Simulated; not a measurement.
# AlN (F-43m): modes against uniaxial strain along [001], part 3 of 3

Wanted: the shifts of the zone-centre modes of AlN (F-43m) with strain.

DFT PBE, scalar-relativistic, plane waves, PAW; PAW set soft_1.

So far, highest optical mode at the zone centre (no LO-TO term) (cm⁻¹): step 4 (zone-centre response at rest) 635; step 6 (strain 4 %) 634.

### 8. Zone-centre modes of the member: uniaxial strain of -4 % along [001]

The zone-centre modes follow for uniaxial strain of -4 % along [001], with the response to a field.

Input file input.yaml:

```yaml
crystal:
  lattice:
    - [0.0, 2.2337136152, 2.113207896]
    - [2.2337136152, 0.0, 2.113207896]
    - [2.2337136152, 2.2337136152, 0.0]
  atoms:
    - { symbol: "N", position: [0.25, 0.25, 0.25] }
    - { symbol: Al, position: [0.0, 0.0, 0.0] }
kpoints:
  mp_grid: { grid: [12, 12, 12] }
hamiltonian:
  xc: pbe
  pseudopotentials: { kind: paw, paw: { folder: soft_1 } }
scf:
  occupations: { method: fixed }
output:
  eigenvalues: true
phonons:
  method: dfpt
  dielectric: true
  rigid_motions: translations
```

On the command line:

```console
$ dft run input.yaml --threads 4 --pin off --max-ram 10240MiB --backend cpu --events-out ev --progress --plain --runs-dir out
```

Numbers of over 12 decimals in the logs are rounded to 6 here.

The log of the run:

```text
[...]
Crystal: 2 atoms, lattice volume = 21.088 Å³
Basis set: ecut = 420 eV, 395 PW (Γ), exchange–correlation on 48×48×48 points (8 copies of the dense FFT grid, shifted against one another)
Bands: 8, of which v1, the nominal top of the filled ones, is band 4 counted from 1 (3 counted from 0)
Symmetry: 8 space group operations
k-points: 868 of 1728 (irreducible under 1 space group operation, time reversal used)
[...]
optical modes at Γ + LO–TO along q̂ = [1.0000, 0.0000, 0.0000]:
      ω (cm⁻¹)  modes    IR ((D/Å)²/amu)
[...]
optical modes at Γ + LO–TO along q̂ = [0.0000, 1.0000, 0.0000]:
      ω (cm⁻¹)  modes    IR ((D/Å)²/amu)
[...]
651.73      1            16.4583
        887.02      1            16.4583
  optical modes at Γ + LO–TO along q̂ = [0.0000, 0.0000, 1.0000]:
      ω (cm⁻¹)  modes    IR ((D/Å)²/amu)
        651.73      2            32.9166
        859.89      1            16.0419
[key lines of the parts left out:]
SCF converged after 8 iterations
Free energy (F): -924.199307 eV
Fermi energy:    6.988543 eV
```

Elapsed: 18 s, on 4 threads of Arm Neoverse V2, shared host; peak memory 0.73 GiB; 67 s of CPU time.

This step gave:

```
sum-rule residual before enforcement                    : 8.41e-5 eV/Å²
miss of the charge sum rule                             : 8.60e-6 e
highest optical mode at the zone centre (no LO-TO term) : 651.7 cm⁻¹
lowest optical zone-centre mode                         : 625.2 cm⁻¹
mean high-frequency dielectric constant                 : 4.617
largest Born charge (third of the trace)                : -2.554 e
mean static dielectric constant                         : 8.613
top of the zone-centre spectrum with the field          : 887.0 cm⁻¹
```

Without the LO-TO term. Patterns of degenerate modes are one choice out of their space. The modes at Γ (shares of kinetic energy by element, %):

```
mode  frequency (cm⁻¹)  symmetry  N %  Al %
   1               0.0  acoustic   34    66
   2               0.0  acoustic   34    66
   3               0.0  acoustic   34    66
   4             625.2        B2   66    34
   5             651.7         E   66    34
   6             651.7         E   66    34
```

Transverse modes. Lines of the infrared spectrum (strongest = 100):

| position (cm⁻¹) | label | relative intensity |
| --- | --- | --- |
| 625 | B2 | 49 |
| 652 | E | 100 |

Without the LO-TO term the lowest optical mode is real, 625 cm⁻¹, and the highest lies at 651.7 cm⁻¹.

For the highest optical mode at the zone centre (no LO-TO term), step 4 gave 635 cm⁻¹; this run, with strain -4 %, gives 652 cm⁻¹ (+3 %).

### 9. The series together

The members are set side by side, also those not shown above.

Stress is positive in compression; energies are extrapolated to zero smearing, and E0 is that at rest; the axis is the direction of the strain; the edges not held and the atoms are relaxed in each cell. State of the crystal along the series:

| strain (%) | stress along the axis (GPa) | free strain along [100] (%) | free strain along [010] (%) | E - E0 (meV/atom) | gap on mesh (eV) | ε∞ along the axis | ε∞ across the axis, mean | ε0 along the axis | ε0 across the axis, mean | largest Born charge in size, a third of the trace (e) | top mode with the field, highest of q along x, y and z (cm⁻¹) |
| --- | --- | --- | --- | --- | --- | --- | --- | --- | --- | --- | --- |
| -4 | 6.08 | 1.474 | 1.474 | 8.72 | 3.04 | 4.656 | 4.598 | 8.806 | 8.517 | 2.554 | 887 |
| -3 | 4.76 | 1.09 | 1.09 | 5.015 | 3.102 | 4.642 | 4.602 | 8.74 | 8.537 | 2.551 | 882.9 |
| -2 | 3.308 | 0.7153 | 0.7153 | 2.275 | 3.168 | 4.632 | 4.608 | 8.692 | 8.566 | 2.549 | 878.5 |
| -1 | 1.72 | 0.3518 | 0.3518 | 0.5698 | 3.238 | 4.625 | 4.615 | 8.661 | 8.602 | 2.548 | 873.8 |
| 0 | -6.41e-4 | 0 | 0 | 0 | 3.311 | 4.623 | 4.623 | 8.648 | 8.648 | 2.548 | 868.9 |
| 1 | -1.852 | -0.3394 | -0.3394 | 0.5967 | 3.272 | 4.626 | 4.633 | 8.652 | 8.701 | 2.549 | 870 |
| 2 | -3.831 | -0.6661 | -0.6661 | 2.464 | 3.23 | 4.633 | 4.644 | 8.673 | 8.762 | 2.551 | 870.4 |
| 3 | -5.932 | -0.9797 | -0.9797 | 5.651 | 3.187 | 4.644 | 4.657 | 8.712 | 8.832 | 2.553 | 870.3 |
| 4 | -8.148 | -1.28 | -1.28 | 10.21 | 3.144 | 4.662 | 4.672 | 8.768 | 8.911 | 2.556 | 869.6 |

Without the LO-TO term; optical modes are counted from below at rest and tracked from member to member by their patterns, and modes that stay within 0.3 cm⁻¹ of each other stand once; labels, where given, are those at rest; the edges not held and the atoms are relaxed in each cell. Optical modes along the series:

```
strain (%)  optical mode 1 T2, doublet (cm⁻¹)  optical mode 2 T2, singlet (cm⁻¹)
        -4                              651.7                              625.2
        -3                              648.2                              628.8
        -2                              644.3                              631.7
        -1                                640                              633.9
         0                              635.4                              635.4
         1                              630.3                              636.1
         2                                625                              636.2
         3                              619.2                              635.5
         4                              613.2                                634
```

Value and slope at zero strain of a cubic (a lower polynomial where under five rows exist) through the rows within 2 % of rest. Slopes at rest:

```
                      mode  frequency (cm⁻¹)  shift per percent of strain (cm⁻¹)  shift per GPa of compressive stress (cm⁻¹)
optical mode 1 T2, doublet             635.4                               -4.85                                        2.72
optical mode 2 T2, singlet             635.4                                1.13                                       -0.63
```

### 10. What came out

```yaml
members: 9
highest_optical_mode_at_the_zone_centre_no_lo_to_term_at_rest: 635.4 cm⁻¹
young_s_modulus_along_001: 179 GPa
optical_mode_1_t2_doublet_shift_per_percent: -4.85 cm⁻¹
optical_mode_2_t2_singlet_shift_per_percent: 1.13 cm⁻¹
```

**Reading.** The stress changes by 1.79 GPa for each percent, a Young’s modulus of 179 GPa along [001]. For each percent the free edge responds with -0.35 %. The strain lowers the symmetry: the level at 635.4 cm⁻¹ splits, into 651.7 and 625.2 cm⁻¹ at -4 %. Within 2 % of rest optical mode 2 T2, singlet bends away from a straight line, so a single slope holds only near rest. The fastest shift in the table of slopes is -4.8 cm⁻¹ for each percent (optical mode 1 T2, doublet), or 2.7 cm⁻¹ for each GPa of compressive stress. For small strain, the measured shift of a line that Raman or infrared light can see, divided by its slope, estimates the stress, if the state of stress is of this kind. For infrared-active modes these slopes hold for the transverse lines; longitudinal ones carry the field and shift otherwise. These are harmonic frequencies at zero temperature: anharmonic shifts, linewidths and thermal expansion are left out. Only the zone centre was solved, so an instability at another wavevector cannot show here.

[Logs are printed without paths, hosts, clocks, repeated set-up lines and the standing remarks that a program may print on its own settings, such as how far it seeks lower states.]

[Hosts, paths, dates, database ids (printed as entryN), source tags and the programs' standing remarks are cut or masked in the printed files.]
